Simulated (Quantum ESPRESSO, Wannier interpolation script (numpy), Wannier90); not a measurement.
# Strain and the Hall conductivities of TaC, part 2 of 2

How sensitive is the Hall response of TaC to the lattice?

Quantum ESPRESSO and Wannier90; PBE, plane waves, spinors with spin–orbit coupling; Wannier interpolation.

So far. Step 6 (Interpolation on dense meshes): On the meshes from coarse to fine the spin Hall component z:xy at 300 K reads -252, -254 and -252 (hbar/e) S/cm. The last step changes it by under 1 %, so at the Fermi energy the sum has settled for this model. Step 7 (Self-consistent run, Quantum ESPRESSO): The run, held to time reversal, converged; its Fermi energy lies at 20.04 eV on this program's zero.

The database entry behind the starting cell differs from later determinations by our own check (0.1 to 0.3 % short, probably kX units), so it need not match the best structure at ambient conditions.

**8. Wannier90**

Level of this step: PBE plane-wave DFT on spinors with spin-orbit coupling, PseudoDojo norm-conserving fully relativistic potentials; Wannier functions (Wannier90).

Wannier90 is run for this member, with no localisation steps.

w.win

```
num_wann = 26
num_bands = 54
exclude_bands = 1-8
dis_win_max = 60.46
dis_froz_max = 23.04
dis_num_iter = 100
dis_conv_tol = 1e-7
dis_mix_ratio = 0.8
num_iter = 0
conv_tol = 1e-6
conv_window = 4
num_print_cycles = 50
guiding_centres = true
spinors = true
spn_formatted = true
write_u_matrices = true
begin projections
f=0.000000,0.000000,0.000000:s;p;d
f=0.500000,0.500000,0.500000:s;p
end projections
begin unit_cell_cart
ang
 0.00000000 2.26883987 2.13408000
 2.26883987 0.00000000 2.13408000
 2.26883987 2.26883987 0.00000000
end unit_cell_cart
begin atoms_frac
Ta 0.00000000 0.00000000 0.00000000
C 0.50000000 0.50000000 0.50000000
end atoms_frac
mp_grid = 5 5 5
begin kpoints
 0.0000000000 0.0000000000 0.0000000000
 0.0000000000 0.0000000000 0.2000000000
 0.0000000000 0.0000000000 0.4000000000
 ... (the rest of the uniform mesh)
end kpoints
```

On the command line:

```console
> OMP_NUM_THREADS=1 mpirun -n 4 wannier90.x w > wannier90.out
```

The program printed:

```text
[excerpt: banners, tables of k-points and intermediate centres left out]
                                    SYSTEM
                                    ------
                              Lattice Vectors (Ang)
                    a_1     0.000000   2.268840   2.134080
                    a_2     2.268840   0.000000   2.134080
                    a_3     2.268840   2.268840   0.000000
                   Unit Cell Volume:      21.97093  (Ang^3)
                        Reciprocal-Space Vectors (Ang^-1)
                    b_1    -1.384669   1.384669   1.472106
[...]
 All done: wannier90 exiting
```

Wannier90's subspace iteration was stopped at its cap, which is common practice; the check of the interpolation is the first test of the model.

Read from the output:

- gauge-invariant spread: 20.11 Å²
- diagonal spread: 4.13e-4 Å²
- off-diagonal spread: 15.42 Å²
- total spread: 35.53 Å²

Interpolated by postw90 (geninterp) along a path through the zone, the model misses the run's bands near the Fermi energy by 27 meV r.m.s. (101 meV at most).

**9. Berry-phase sums**

The same sums are made on Wannier90's model.

berry.in

```
seed = w
model = wannier90
reduce_mesh = true
fermi_energy = 20.03991
temperature = 300
threads = 4
electrons = 9
meshes = 25 25 25  55 55 55  80 80 80
outer_window = 4.98 60.46
frozen_window = 4.98 23.04
l_leaves_out = 2  # p shells of the metals
broadening = 0.2
```

On the command line:

```console
> python berry.py berry.in
```

The program printed:

```text
Wannier interpolation of Berry-phase quantities

 bands 54, functions 26, k-points 125 (5 5 5), neighbours 12
 states in the outer window: 44 to 52; frozen: 10 to 18
 subspace: Omega_I = 20.1098 A^2 [...]; least singular value of the projections 3.61e-02; [...]; share on the trial orbitals 0.9730
 total spread 35.5266 A^2
   n      centre (A)                     spread (A^2)
   1    0.0000    0.0000    0.0000     2.1639
   2    0.0000    0.0000    0.0000     2.1639
   3    0.0000    0.0000    0.0000     2.3187
   4    0.0000    0.0000    0.0000     2.3187
   5    0.0000    0.0000    0.0000     2.3123
   6    0.0000    0.0000    0.0000     2.3123
[...]
sums are averaged over 32 operations of the point group (16 with time reversal)
 Fermi level of the model for 9 electrons at 300 K: 20.0326 eV (-7 meV from the typed one)
 model ready after 4 s

 anomalous Hall conductivity at the Fermi level (S/cm)
   mesh            T = 0: yz          zx          xy    |  T: yz          zx          xy       seconds   points summed
   25   25   25          0.0         0.0         0.0  |         0.0         0.0         0.0       4.4     15625
   55   55   55          0.0         0.0         0.0  |         0.0         0.0         0.0       4.4     15750
   80   80   80          0.0         0.0         0.0  |         0.0         0.0         0.0      11.9     43625
 mesh 25 25 25: spin Hall z:xy x:yz y:zx    -297.2    -217.3    -226.9; orbital    1918.6    2293.8    2204.8; Nernst   0.000   0.000   0.000
 mesh 55 55 55: spin Hall z:xy x:yz y:zx    -301.1    -215.2    -218.7; orbital    1921.7    2297.5    2201.2; Nernst   0.000   0.000   0.000
 mesh 80 80 80: spin Hall z:xy x:yz y:zx    -303.8    -216.9    -224.2; orbital    1920.0    2296.8    2204.8; Nernst   0.000   0.000   0.000
 largest part removed by the averaging on the shifted mesh 25 25 25 (noise of model and mesh): ahc 0, shc 10, ohc 73

 at the Fermi level, T = 300 K: states below 9.001, density of states 0.635 /eV a cell
[...]
plasma energies xx yy zz (eV):    7.979    7.979    8.498
[...]
spin Hall conductivity ((hbar/e) S/cm); rows current, columns field
   x         0.0        0.0        0.0
             0.0        0.0     -216.9
             0.0      224.2        0.0
   y         0.0        0.0      216.9
             0.0        0.0        0.0
          -224.2        0.0        0.0
   z         0.0     -303.8        0.0
           303.8        0.0        0.0
             0.0        0.0        0.0
 orbital (atom-centred) Hall conductivity ((hbar/e) S/cm); rows current, columns field
   x         0.0        0.0        0.0
             0.0        0.0     2296.8
             0.0    -2204.8        0.0
   y         0.0        0.0    -2296.8
             0.0        0.0        0.0
          2204.8        0.0        0.0
   z         0.0     1920.0        0.0
         -1920.0        0.0        0.0
             0.0        0.0        0.0
[...]
done after 25 s
```

It took 25 s on 4 threads; peak memory 0.38 GiB; 93 s of CPU time.

The model follows the run's bands within 1.5 eV of the Fermi energy to 27 meV r.m.s. and 101 meV at worst, inside the 50 and 400 meV that were set as limits.

On the meshes from coarse to fine the spin Hall component z:xy at 300 K reads -297, -301 and -304 (hbar/e) S/cm. The last step changes it by under 1 %, so at the Fermi energy the sum has settled for this model.

**10. The other members**

The remaining members follow the same steps, on meshes that follow the cell. Their meshes and the values on the three meshes of the zone sum are listed; a run whose values don't stand shows the reason.

```
                run  SCF mesh  Wannier mesh  finest sum  spin Hall value on the three meshes
axial strain -0.030     8×8×8         5×5×5    80×80×80                     -281, -285, -289
axial strain -0.020     8×8×8         5×5×5    80×80×80                     -266, -272, -276
axial strain -0.010     8×8×8         5×5×5    80×80×80                     -252, -264, -266
axial strain +0.010     8×8×8         5×5×5    80×80×80                     -233, -238, -238
axial strain +0.020     8×8×8         5×5×5    80×80×80                     -223, -222, -223
axial strain +0.030     8×8×8         5×5×5    80×80×80                     -215, -212, -213
axial strain +0.040     8×8×8         5×5×5    80×80×80                     -212, -205, -209
```

**11. Side by side**

```
                run  spin Hall conductivity ((hbar/e) S/cm)  miss along the path near the Fermi energy, r.m.s. (eV)
         unstrained                                    -252                                                  0.0277
axial strain -0.040                                    -304                                                  0.0266
axial strain -0.030                                    -289                                                  0.0285
axial strain -0.020                                    -276                                                  0.0282
axial strain -0.010                                    -266                                                  0.0291
axial strain +0.010                                    -238                                                  0.0255
axial strain +0.020                                    -223                                                  0.0247
axial strain +0.030                                    -213                                                  0.0238
axial strain +0.040                                    -209                                                  0.0231
```

The runs together, line z:xy. The spin Hall conductivity, z:xy by shift of the Fermi energy, zero at the neutral filling; values in (hbar/e) S/cm:

```
shift of the Fermi energy (eV)  unstrained  axial strain -0.040  axial strain -0.030  axial strain -0.020  axial strain -0.010  axial strain +0.010
                         -1.50        -436                 -235                 -269                 -306                 -354                 -515
                         -1.35        -344                 -215                 -245                 -276                 -307                 -383
                         -1.20        -299                 -209                 -238                 -269                 -285                 -305
                         -1.05        -257                 -220                 -269                 -265                 -261                 -257
                         -0.90        -319                 -335                 -361                 -358                 -350                 -286
                         -0.75        -354                 -519                 -485                 -436                 -403                 -299
                         -0.60        -301                 -473                 -423                 -370                 -337                 -258
                         -0.45        -264                 -365                 -331                 -299                 -276                 -253
                         -0.30        -257                 -340                 -309                 -286                 -273                 -240
                         -0.15        -252                 -317                 -295                 -277                 -265                 -235
                          0.00        -252                 -304                 -289                 -276                 -266                 -238
                          0.15        -256                 -300                 -289                 -279                 -271                 -245
                          0.30        -265                 -302                 -293                 -283                 -275                 -255
                          0.45        -277                 -265                 -303                 -291                 -282                 -268
                          0.60        -296                 -311                 -288                 -311                 -296                 -289
                          0.75        -318                 -354                 -324                 -308                 -298                 -313
                          0.90        -350                 -398                 -370                 -344                 -335                 -363
                          1.05        -374                 -413                 -400                 -386                 -383                 -350
                          1.20        -402                 -389                 -406                 -396                 -388                 -361
                          1.35        -411                 -310                 -322                 -393                 -381                 -368
                          1.50        -360                 -277                 -251                 -256                 -337                 -416
```

The three components z:xy, x:yz and y:zx, in (ħ/e) S/cm:

```
                run  z:xy  x:yz  y:zx
         unstrained  -252  -252  -252
axial strain -0.040  -304  -217  -224
axial strain -0.030  -289  -225  -230
axial strain -0.020  -276  -234  -237
axial strain -0.010  -266  -245  -245
axial strain +0.010  -238  -260  -260
axial strain +0.020  -223  -263  -262
axial strain +0.030  -213  -271  -268
axial strain +0.040  -209  -280  -272
```

**12. A fit, tried on a run left out**

If no state crosses the Fermi energy abruptly, the value should move smoothly with the strain ε, and a parabola σ = c0 + c1 ε + c2 ε² should hold the slope and its change. Runs flagged as in doubt, or whose last mesh step exceeds 10 %, are not used. The run “axial strain -0.020” is left out of the fit.

```
     ε  computed ((hbar/e) S/cm)   fit  residual
-0.040                      -304  -304         0
-0.030                      -289  -290         1
-0.010                      -266  -263        -3
 0.000                      -252  -250        -2
 0.010                      -238  -238         0
 0.020                      -223  -227         4
 0.030                      -213  -216         3
 0.040                      -209  -206        -3
```

Least squares gives c0 = -250.2, c1 = 1237 and c2 = -2992 (hbar/e) S/cm, with an r.m.s. residual of 2.4. At ε = -0.020 the fit gives (-250.2) + (1237) × (-0.020) + (-2992) × (-0.020)² = -276, and the run left out has -276.

**13. Outcome**

| Quantity | Value |
| --- | --- |
| spin Hall conductivity z:xy, unstrained | -252 (hbar/e) S/cm |
| spin Hall conductivity z:xy, axial strain -0.040 | -304 (hbar/e) S/cm |
| spin Hall conductivity z:xy, axial strain -0.030 | -289 (hbar/e) S/cm |
| spin Hall conductivity z:xy, axial strain -0.020 | -276 (hbar/e) S/cm |
| spin Hall conductivity z:xy, axial strain -0.010 | -266 (hbar/e) S/cm |
| spin Hall conductivity z:xy, axial strain +0.010 | -238 (hbar/e) S/cm |
| spin Hall conductivity z:xy, axial strain +0.020 | -223 (hbar/e) S/cm |
| spin Hall conductivity z:xy, axial strain +0.030 | -213 (hbar/e) S/cm |
| spin Hall conductivity z:xy, axial strain +0.040 | -209 (hbar/e) S/cm |

In words: The component that moves most, z:xy, spans -304 to -209 (ħ/e) S/cm over the 9 runs whose values stand. Atoms moved with the cell and were not relaxed. The fit misses the run left out by 0 (hbar/e) S/cm, against a spread of 95 over the series. All runs share the errors of the recipe, which such a test can't show. Axial strain changes the main axis by the stated share at fixed volume. Only the intrinsic part is computed; wherever there are carriers, scattering adds side-jump and skew parts of either sign.

[Logs and program files are shortened in this print: banners, set-up blocks, solver, clock and traceback lines can be left out without a mark of their own.]

[Logs are printed without paths, hosts, clocks, repeated set-up lines and the standing remarks that a program may print on its own settings, such as how far it seeks lower states.]

[Hosts, paths, dates, database ids (printed as entryN), source tags and the programs' standing remarks are cut or masked in the printed files.]

[Where a cell is said to come from a database of computed structures, the database is the Materials Project.]

[Lattice constants of own cells that a recipe calls measured were typed without a cited source.]

[This study's Quantum ESPRESSO runs used version 7.5.]
